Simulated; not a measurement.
# BaCeO3 (Pm-3m): phonon inputs changed, part 3 of 3

Wanted: the effect of changed and faulty phonon settings on BaCeO3 (Pm-3m).

DFT PBEsol+U, scalar-relativistic, plane waves, PAW.

So far, highest frequency on the path or at a solved wavevector (cm⁻¹): step 3 (phonons on a q mesh) 749.

The database entry behind the starting cell is an old determination (1934), so it need not match the best structure at ambient conditions.

## (5) Test: Fermi-Dirac smearing 0.25 eV

The change under test: Fermi-Dirac smearing 0.25 eV. Smearing changes how the states near the Fermi level or the gap screen a displacement. Against the base run the input also has a 2×2×2 q mesh and no typed dielectric and Born tensors.

File input.yaml:

```yaml
crystal:
  lattice:
    - [4.4276656135, 0.0, 0.0]
    - [0.0, 4.4276656135, 0.0]
    - [0.0, 0.0, 4.4276656135]
  atoms:
    - { symbol: Ba, position: [0.0, 0.0, 0.0] }
    - { symbol: Ce, position: [0.5, 0.5, 0.5] }
    - { symbol: O, position: [0.5, 0.5, 0.0] }
    - { symbol: O, position: [0.0, 0.5, 0.5] }
    - { symbol: O, position: [0.5, 0.0, 0.5] }
kpoints:
  mp_grid: { grid: [4, 4, 4] }
hamiltonian:
  xc: pbesol
  hubbard: { sites: [{ species: Ce, l: f, u_eff: 5.0 }] }
scf:
  occupations: { method: fermi_dirac, width: 0.25 }
  convergence: { dr2_threshold: 1.0e-10 }
output:
  eigenvalues: true
phonons:
  method: dfpt
  qmesh: [2, 2, 2]
  temperatures: { t_max: 1000, t_step: 50 }
  qpath:
    path:
      - [[0.0, 0.0, 0.0], [0.0, 0.5, 0.0], [0.5, 0.5, 0.0], [0.0, 0.0, 0.0], [0.5, 0.5, 0.5], [0.0, 0.5, 0.0]]
      - [[0.5, 0.5, 0.5], [0.5, 0.5, 0.0]]
    npoints: 10
```

Started as:

```sh
$ dft run input.yaml --threads 8 --pin off --max-ram 14336MiB --backend cpu --events-out ev --progress --plain --runs-dir out
```

Numbers of over 12 decimals in the logs are rounded to 6 here.

The log of the run:

```text
[...]
band count auto-derived: 30, from the close of a first SCF at 25 (N_el = 40.0; filled up to band 20; 25 by the electrons, moments and atoms)
[...]
Crystal: 5 atoms, lattice volume = 86.801 Å³
Basis set: ecut = 420 eV, 1743 PW (Γ), exchange–correlation on 60×60×60 points (8 copies of the dense FFT grid, shifted against one another)
Bands: 25, of which v1, the nominal top of the filled ones, is band 20 counted from 1 (19 counted from 0)
Symmetry: 48 space group operations
k-points: 30 of 64 (irreducible under 2 space group operations, time reversal used)
[...]
SCF iter   1: F=—  HF=-14039.726842 eV  |F-HF|=—  |Δ(HF+E_count)|=         —  Δρ=1.43e-1  dr2=8.70e0  ethr=3.10e-3  ⟨swp⟩=10.0  Hψ=4642  notcnv=0
[...]
SCF iter  14: F=-14036.048349 eV  HF=-14036.048349 eV  |F-HF|=1.82e-12  |Δ(HF+E_count)|=   1.30e-9  Δρ=1.14e-7  dr2=5.50e-12  ethr=1.00e-12  ⟨swp⟩=2.0  Hψ=2619  notcnv=0
SCF 1, on 25 bands, converged in 14 iterations: F = -14036.048349 eV; the run's SCF on all bands comes behind
[...]
Bands: 30, of which v1, the nominal top of the filled ones, is band 20 counted from 1 (19 counted from 0)
[...]
SCF iter   1: F=—  HF=-14036.048561 eV  |F-HF|=—  |Δ(HF+E_count)|=         —  Δρ=3.11e-5  dr2=8.35e-7  ethr=5.16e-6  ⟨swp⟩=2.1  Hψ=13702  notcnv=0
automatic band count: the SCF goes on with 40 bands, as 30 were too few: they end inside the smearing window of the response
eigensolver tolerance schedule: the retry pair's looser diagonalisation over-reported the residual by 2470.29 of it (diagonalisation noise at an unbounded share of the residual, at the tolerance the schedule requests for it); recorded, not acted on — ethr = c·dr2/N_el stays at c = 1.0e-1
[...]
SCF iter   2: F=—  HF=-14036.048559 eV  |F-HF|=—  |Δ(HF+E_count)|=   2.43e-6  Δρ=2.43e-5  dr2=5.41e-7  ethr=2.09e-9  ⟨swp⟩=3.0  Hψ=2233  notcnv=0
[...]
SCF iter   5: F=-14036.048558 eV  HF=-14036.048558 eV  |F-HF|=0.00e0  |Δ(HF+E_count)|=  3.57e-10  Δρ=1.82e-7  dr2=6.92e-12  ethr=1.00e-12  ⟨swp⟩=5.0  Hψ=5599  notcnv=0
SCF 2 converged in 5 iterations: F = -14036.048558 eV  dr2 = 6.92e-12
k-points: 10 of 64
[...]
SCF iter   5: F=-14036.048349 eV  HF=-14036.048349 eV  |F-HF|=1.82e-12  |Δ(HF+E_count)|=  3.64e-10  Δρ=1.47e-7  dr2=5.81e-12  ethr=1.00e-12  ⟨swp⟩=2.0  Hψ=944  notcnv=0
SCF 3, on 25 bands, converged in 5 iterations: F = -14036.048349 eV; the run's SCF on all bands comes behind
[...]
SCF iter   5: F=-14036.048558 eV  HF=-14036.048558 eV  |F-HF|=1.82e-12  |Δ(HF+E_count)|=  3.97e-10  Δρ=1.39e-7  dr2=4.90e-12  ethr=1.00e-12  ⟨swp⟩=2.0  Hψ=1005  notcnv=0
SCF 4 converged in 5 iterations: F = -14036.048558 eV  dr2 = 4.90e-12
k-points: 18 of 64 (irreducible under 8 space group operations, time reversal used)
[...]
SCF iter   7: F=-14036.045550 eV  HF=-14036.045550 eV  |F-HF|=4.18e-11  |Δ(HF+E_count)|=  8.55e-11  Δρ=2.39e-7  dr2=5.05e-11  ethr=1.00e-12  ⟨swp⟩=2.0  Hψ=1150  notcnv=0
SCF 5 converged in 7 iterations: F = -14036.045550 eV  dr2 = 5.05e-11
[...]
Bands: 21, of which v1, the nominal top of the filled ones, is band 20 counted from 1 (19 counted from 0)
k-points: 10 of 216
[...]
Eigensolver: Dense (10 Hₖ)
SCF iter   1: F=—  HF=-14036.035946 eV  |F-HF|=—  |Δ(HF+E_count)|=         —  Δρ=5.75e-4  dr2=1.43e-4  ethr=1.00e-1
[...]
SCF iter   7: F=-14036.035930 eV  HF=-14036.035930 eV  |F-HF|=3.64e-11  |Δ(HF+E_count)|=  4.00e-11  Δρ=2.44e-7  dr2=6.30e-11  ethr=1.96e-12
SCF 1 converged in 7 iterations: F = -14036.035930 eV  dr2 = 6.30e-11
[...]
DFPT response loops at Γ: preconditioner auto → Kerker (q_TF=auto, 2.398 Å⁻¹) (partly filled bands, converged f_vac=0.003); β = 1.00, the filter's whole step (`scf.mixing.beta` (0.50) is not read by the response loops under this deck's `scf.mixing.preconditioner`; to damp them name `kerker` or `kerker_dos`, under which they read `scf.mixing.beta`, and type it under 1.00, their step now; both keys bind the ground state too); Broyden in place of MSR1
[...]
SCF converged after 19 iterations (14 of them on 25 bands)
Free energy (F): -14036.048558 eV
[...]
Internal energy: -14036.025277 eV  (E = F + TS)
E sigma→0 (E₀):  -14036.036918 eV
Entropy (-TS):   -0.023282 eV (-4.656 meV/atom)
Fermi energy:    10.507835 eV
[...]
--- Band table (eV; the first three rows and the last of 30) ---
  k-point 0: bands = [... 16 lower, 7.9392, 9.1529, 9.1529, 9.1529, 12.4871, 12.7045, 12.7045, 12.7045, ... 16 higher]
  k-point 1: bands = [... 16 lower, 7.7413, 7.8890, 9.1029, 9.1029, 12.4538, 12.5285, 12.5285, 12.5822, ... 16 higher]
  k-point 2: bands = [... 16 lower, 7.5313, 7.5313, 9.0692, 9.0692, 12.3834, 12.4359, 12.4892, 12.4892, ... 16 higher]
  k-point 29: bands = [... 16 lower, 7.1294, 8.7908, 8.7908, 8.7908, 12.0463, 12.0463, 12.0463, 12.3990, ... 16 higher]
Occupation matrices written to <dir>
--- Phonons (Γ-DFPT): 4 representative perturbations + reference, on 30 of 64 k-points (Σ response iterations 45) ---
[...]
ASR residual: 6.260e-5 → 0.000e0 eV/Å²; symmetrization residual: 1.234e-6 eV/Å²
  ASR residual per site (eV/Å²): 3.93e-5 5.44e-6 6.26e-5 6.26e-5 6.26e-5
[...]
Unit cell's response to a homogeneous field: 3 representative field directions (Σ response iterations 24)
  ε∞ (high-frequency dielectric tensor):
        5.021656     0.000000     0.000000
        0.000000     5.021656     0.000000
        0.000000     0.000000     5.021656
  ε⁰ (static dielectric tensor): not given — the deck does not say what the cell's rigid motions are, and on a molecule in a box or a wire the rigid rotations would enter the sum over the modes at Γ. For a crystal or a slab, whose only rigid motions are the translations, set phonons.rigid_motions: translations.
  Born effective charges Z* (e; rows j = field, columns β = displacement):
    site 0:
         2.73885   -0.00000    0.00000
        -0.00000    2.73885    0.00000
        -0.00000    0.00000    2.73885
    site 1:
         5.61176    0.00000    0.00000
        -0.00000    5.61176    0.00000
         0.00000    0.00000    5.61176
    site 2:
        -1.68952    0.00000    0.00000
         0.00000   -1.68952    0.00000
         0.00000    0.00000   -4.97157
    site 3:
        -4.97157    0.00000    0.00000
         0.00000   -1.68952    0.00000
         0.00000    0.00000   -1.68952
    site 4:
        -1.68952   -0.00000   -0.00000
        -0.00000   -4.97157    0.00000
         0.00000   -0.00000   -1.68952
  Z* charge neutrality: 3.427e-3 e pre-enforcement
  solved inside a basis spanned on the 4×4×4 k-mesh, on 6×6×6 k-points, its susceptibility summed on 8×8×8: ε∞ is read to err by 1.3e-2, Z* by 2.6e-2 e; Z* is corrected for what the basis lacks
  optical modes at Γ without the LO–TO term, one row a degenerate level:
      ω (cm⁻¹)  modes    IR ((D/Å)²/amu)
        -91.07      3            32.6831
         32.38      3             0.0000
        160.84      3            18.6350
        459.57      3            99.6401
  optical modes at Γ + LO–TO along q̂ = [1.0000, 0.0000, 0.0000]:
      ω (cm⁻¹)  modes    IR ((D/Å)²/amu)
        -91.07      2            21.7887
         32.38      3             0.0000
         85.16      1             0.6546
        160.84      2            12.4233
        228.93      1             3.1900
        459.57      2            66.4268
        644.47      1            46.4748
  optical modes at Γ + LO–TO along q̂ = [0.0000, 1.0000, 0.0000]:
      ω (cm⁻¹)  modes    IR ((D/Å)²/amu)
        -91.07      2            21.7887
         32.38      3             0.0000
         85.16      1             0.6546
        160.84      2            12.4233
        228.93      1             3.1900
        459.57      2            66.4268
        644.47      1            46.4748
  optical modes at Γ + LO–TO along q̂ = [0.0000, 0.0000, 1.0000]:
      ω (cm⁻¹)  modes    IR ((D/Å)²/amu)
        -91.07      2            21.7887
         32.38      3             0.0000
         85.16      1             0.6546
        160.84      2            12.4233
        228.93      1             3.1900
        459.57      2            66.4268
        644.47      1            46.4748
--- Phonons (arbitrary-q DFPT): 4 irreducible q on the 2×2×2 mesh ---
[...]
interpolated dispersion: 63 rows × 15 modes
[...]
```

The job ended after 55 s (8 threads of AMD EPYC 7R43, shared host; peak memory 1.7 GiB; 5.8 min of CPU time).

This step gave:

- gap on the k-mesh: 2.893 eV
- sum-rule residual before enforcement: 6.26e-5 eV/Å²
- miss of the charge sum rule: 0.003427 e
- lowest frequency on the path: -173.3 cm⁻¹
- highest frequency on the path or at a solved wavevector: 743.5 cm⁻¹
- highest optical mode at the zone centre (no LO-TO term): 459.6 cm⁻¹
- lowest optical zone-centre mode: -91.07 cm⁻¹
- top of the zone-centre spectrum with the field: 644.5 cm⁻¹
- lowest mode on the q mesh (acoustic modes at Γ apart): -173.3 cm⁻¹

Frequencies (cm⁻¹) solved at each irreducible wavevector; negative means imaginary. Frequencies by wavevector, by row:

```
q in reciprocal lattice units  star  mode 1  mode 2  mode 3  mode 4  mode 13  mode 14  mode 15
                        0 0 0     1   -91.1   -91.1   -91.1       0    459.6    459.6    459.6
                     0 0 -0.5     3   -44.4   -44.4    23.6    23.6    457.7    457.7    651.6
                  0 -0.5 -0.5     3  -160.4   -80.4   -80.4    40.8    428.1    455.4      710
               -0.5 -0.5 -0.5     1  -173.3  -173.3  -173.3   -32.1      421      421    743.5
```

Without the LO-TO term. Patterns of degenerate modes are one choice out of their space. Modes at Γ, with each element's share of the kinetic energy (negative means imaginary):

```
mode  frequency (cm⁻¹)  symmetry  Ba %  Ce %  O %
   1             -91.1       T1u    39     4   57
   2             -91.1       T1u    39     4   57
   3             -91.1       T1u    39     4   57
   4               0.0  acoustic    42    43   15
   5               0.0  acoustic    42    43   15
   6               0.0  acoustic    42    43   15
   7              32.4       T2u     0     0  100
   8              32.4       T2u     0     0  100
   9              32.4       T2u     0     0  100
  10             160.8       T1u    19    48   33
  11             160.8       T1u    19    48   33
  12             160.8       T1u    19    48   33
  13             459.6       T1u     0     5   95
  14             459.6       T1u     0     5   95
  15             459.6       T1u     0     5   95
```

With Fermi-Dirac smearing 0.25 eV the modes at Γ move by up to 1.9 cm⁻¹.

## (6) Test: response accuracy high

The change under test: response accuracy high. The key sets when the response loops end. Against the base run the input also has a 2×2×2 q mesh and its own field response in place of the typed tensors.

input.yaml: that of step 5 with these lines changed.

```diff
@@ -17,3 +17,3 @@
 scf:
-  occupations: { method: fermi_dirac, width: 0.25 }
+  occupations: { method: fixed }
   convergence: { dr2_threshold: 1.0e-10 }
@@ -23,2 +23,4 @@
   method: dfpt
+  dielectric: true
+  rigid_motions: translations
   qmesh: [2, 2, 2]
@@ -30 +32,2 @@
     npoints: 10
+  response_accuracy: high
```

The log of the run:

```text
[...]
Crystal: 5 atoms, lattice volume = 86.801 Å³
Basis set: ecut = 420 eV, 1743 PW (Γ), exchange–correlation on 60×60×60 points (8 copies of the dense FFT grid, shifted against one another)
Bands: 25, of which v1, the nominal top of the filled ones, is band 20 counted from 1 (19 counted from 0)
Symmetry: 48 space group operations
k-points: 30 of 64 (irreducible under 2 space group operations, time reversal used)
[...]
SCF iter   1: F=—  HF=-14039.726712 eV  |F-HF|=—  |Δ(HF+E_count)|=         —  Δρ=1.43e-1  dr2=8.71e0  ethr=3.10e-3  ⟨swp⟩=5.5  Hψ=3572  notcnv=0  defer=74
[...]
SCF iter  13: F=-14036.045550 eV  HF=-14036.045550 eV  |F-HF|=7.28e-11  |Δ(HF+E_count)|=  3.02e-10  Δρ=2.83e-7  dr2=7.97e-11  ethr=1.00e-12  ⟨swp⟩=16.2  Hψ=6730  notcnv=0
SCF 1 converged in 13 iterations: F = -14036.045550 eV  dr2 = 7.97e-11
[...]
Bands: 21, of which v1, the nominal top of the filled ones, is band 20 counted from 1 (19 counted from 0)
k-points: 10 of 216
[...]
Eigensolver: Dense (10 Hₖ)
SCF iter   1: F=—  HF=-14036.035811 eV  |F-HF|=—  |Δ(HF+E_count)|=         —  Δρ=5.74e-4  dr2=1.44e-4  ethr=1.00e-1
[...]
SCF iter   7: F=-14036.035795 eV  HF=-14036.035795 eV  |F-HF|=4.55e-11  |Δ(HF+E_count)|=  4.37e-11  Δρ=2.44e-7  dr2=6.34e-11  ethr=1.97e-12
SCF 1 converged in 7 iterations: F = -14036.035795 eV  dr2 = 6.34e-11
[...]
WARN: phonons.response_accuracy was not used throughout: some responses were ended by scf.convergence.dr2_threshold or a default that the accuracy does not set
SCF converged after 13 iterations
Free energy (F): -14036.045550 eV
[...]
Internal energy: -14036.045550 eV  (E = F + TS)
E sigma→0 (E₀):  -14036.045550 eV
Fermi energy:    9.150915 eV
[...]
--- Band table (eV; the first three rows and the last of 30) ---
  k-point 0: bands = [... 16 lower, 7.9391, 9.1509, 9.1509, 9.1509, 12.4743, 12.6913, 12.6913, 12.6913, ... 1 higher]
  k-point 1: bands = [... 16 lower, 7.7415, 7.8888, 9.1007, 9.1007, 12.4415, 12.5158, 12.5158, 12.5674, ... 1 higher]
  k-point 2: bands = [... 16 lower, 7.5316, 7.5316, 9.0668, 9.0668, 12.3682, 12.4235, 12.4761, 12.4761, ... 1 higher]
  k-point 29: bands = [... 16 lower, 7.1296, 8.7916, 8.7916, 8.7916, 12.0321, 12.0321, 12.0321, 12.3858, ... 1 higher]
Occupation matrices written to <dir>
[...]
ASR residual: 2.931e-4 → 0.000e0 eV/Å²; symmetrization residual: 7.228e-8 eV/Å²
  ASR residual per site (eV/Å²): 2.96e-5 2.93e-4 1.63e-4 1.63e-4 1.63e-4
[...]
ε∞ (high-frequency dielectric tensor):
        5.021663     0.000000     0.000000
        0.000000     5.021663     0.000000
        0.000000     0.000000     5.021663
[...]
Born effective charges Z* (e; rows j = field, columns β = displacement):
    site 0:
         2.73885   -0.00000   -0.00000
        -0.00000    2.73885    0.00000
         0.00000    0.00000    2.73885
    site 1:
         5.61176   -0.00000   -0.00000
        -0.00000    5.61176    0.00000
         0.00000    0.00000    5.61176
    site 2:
        -1.68952    0.00000   -0.00000
         0.00000   -1.68952    0.00000
         0.00000    0.00000   -4.97157
    site 3:
        -4.97157    0.00000   -0.00000
         0.00000   -1.68952    0.00000
         0.00000    0.00000   -1.68952
    site 4:
        -1.68952   -0.00000    0.00000
        -0.00000   -4.97157    0.00000
        -0.00000   -0.00000   -1.68952
  Z* charge neutrality: 3.428e-3 e pre-enforcement
[...]
optical modes at Γ without the LO–TO term, one row a degenerate level:
      ω (cm⁻¹)  modes    IR ((D/Å)²/amu)
        -90.85      3            32.6150
         34.32      3             0.0000
        161.13      3            18.7664
        459.01      3            99.5770
  optical modes at Γ + LO–TO along q̂ = [1.0000, 0.0000, 0.0000]:
      ω (cm⁻¹)  modes    IR ((D/Å)²/amu)
        -90.85      2            21.7433
         34.32      3             0.0000
         85.09      1             0.6533
        161.13      2            12.5109
        229.21      1             3.1816
        459.01      2            66.3846
        644.08      1            46.4845
  optical modes at Γ + LO–TO along q̂ = [0.0000, 1.0000, 0.0000]:
      ω (cm⁻¹)  modes    IR ((D/Å)²/amu)
        -90.85      2            21.7433
         34.32      3             0.0000
         85.09      1             0.6533
        161.13      2            12.5109
        229.21      1             3.1816
        459.01      2            66.3846
        644.08      1            46.4845
  optical modes at Γ + LO–TO along q̂ = [0.0000, 0.0000, 1.0000]:
      ω (cm⁻¹)  modes    IR ((D/Å)²/amu)
        -90.85      2            21.7433
         34.32      3             0.0000
         85.09      1             0.6533
        161.13      2            12.5109
        229.21      1             3.1816
        459.01      2            66.3846
        644.08      1            46.4845
--- Phonons (arbitrary-q DFPT): 4 irreducible q on the 2×2×2 mesh ---
[...]
interpolated dispersion: 63 rows × 15 modes
[...]
```

Run time: 40 s. Hardware: 8 threads; peak memory 1.5 GiB.

This step gave:

```yaml
gap_on_the_k_mesh: 2.881 eV
sum_rule_residual_before_enforcement: 2.93e-4 eV/Å²
miss_of_the_charge_sum_rule: 0.003428 e
lowest_frequency_on_the_path: -173.1 cm⁻¹
highest_frequency_on_the_path_or_at_a_solved_wavevector: 748.8 cm⁻¹
highest_optical_mode_at_the_zone_centre_no_lo_to_term: 459.0 cm⁻¹
lowest_optical_zone_centre_mode: -90.85 cm⁻¹
top_of_the_zone_centre_spectrum_with_the_field: 644.1 cm⁻¹
lowest_mode_on_the_q_mesh_acoustic_modes_at_gamma_apart: -173.1 cm⁻¹
```

Frequencies (cm⁻¹) solved at each irreducible wavevector; negative means imaginary. Frequencies by wavevector, by row:

```
q in reciprocal lattice units  star  mode 1  mode 2  mode 3  mode 4  mode 13  mode 14  mode 15
                        0 0 0     1   -90.8   -90.8   -90.8       0      459      459      459
                     0 0 -0.5     3   -44.1   -44.1    24.6    24.6    457.1    457.1    664.4
                  0 -0.5 -0.5     3  -160.2     -80     -80    40.8    426.9    454.9    718.2
               -0.5 -0.5 -0.5     1  -173.1  -173.1  -173.1   -31.9    419.7    419.7    748.8
```

Without the LO-TO term. Patterns of degenerate modes are one choice out of their space. The modes at Γ (shares of kinetic energy by element, %) (negative means imaginary):

```
mode  frequency (cm⁻¹)  symmetry  Ba %  Ce %  O %
   1             -90.8       T1u    39     4   57
   2             -90.8       T1u    39     4   57
   3             -90.8       T1u    39     4   57
   4               0.0  acoustic    42    43   15
   5               0.0  acoustic    42    43   15
   6               0.0  acoustic    42    43   15
   7              34.3       T2u     0     0  100
   8              34.3       T2u     0     0  100
   9              34.3       T2u     0     0  100
  10             161.1       T1u    19    48   33
  11             161.1       T1u    19    48   33
  12             161.1       T1u    19    48   33
  13             459.0       T1u     0     5   95
  14             459.0       T1u     0     5   95
  15             459.0       T1u     0     5   95
```

With response accuracy high the modes at Γ move by less than 0.1 cm⁻¹.

The log warns of the k mesh: “the force constants stand on the 4×4×4 k-mesh, whose period is 13.58 times the interband length at k = (0.0000, 0.0000, 0.0000), direct gap 3.323 eV, under 14: take them and everything formed from them as unconverged”.

## (7) What came out

```yaml
highest_optical_mode_at_the_zone_centre_no_lo_to_term_base: 459 cm⁻¹
lowest_optical_zone_centre_mode_base: -90.8 cm⁻¹
highest_optical_mode_at_the_zone_centre_no_lo_to_term_fermi_dirac_smearing_0p25_ev: 460 cm⁻¹
lowest_optical_zone_centre_mode_fermi_dirac_smearing_0p25_ev: -91.1 cm⁻¹
highest_optical_mode_at_the_zone_centre_no_lo_to_term_response_accuracy_high: 459 cm⁻¹
lowest_optical_zone_centre_mode_response_accuracy_high: -90.8 cm⁻¹
```

**Reading.** Of the tests that ran, the largest move (62.8 cm⁻¹) comes with looser force threshold. With finite displacements and looser force threshold in place of linear response, the modes at Γ move by up to 62.8 cm⁻¹, and the result is not to be trusted. With Fermi-Dirac smearing 0.25 eV the modes at Γ move by up to 1.9 cm⁻¹. With response accuracy high the modes at Γ move by less than 0.1 cm⁻¹. The base run itself has imaginary modes: it ran to its end, but the structure is not a minimum. With the field response the log warns that the k mesh is coarse for the force constants too, so the frequencies may not be converged. Spin-orbit coupling is left out, which can matter for the heavy elements here. These are harmonic frequencies at zero temperature: anharmonic shifts, linewidths and thermal expansion are left out.

[Logs are printed without paths, hosts, clocks, repeated set-up lines and the standing remarks that a program may print on its own settings, such as how far it seeks lower states.]

[Hosts, paths, dates, database ids (printed as entryN), source tags and the programs' standing remarks are cut or masked in the printed files.]
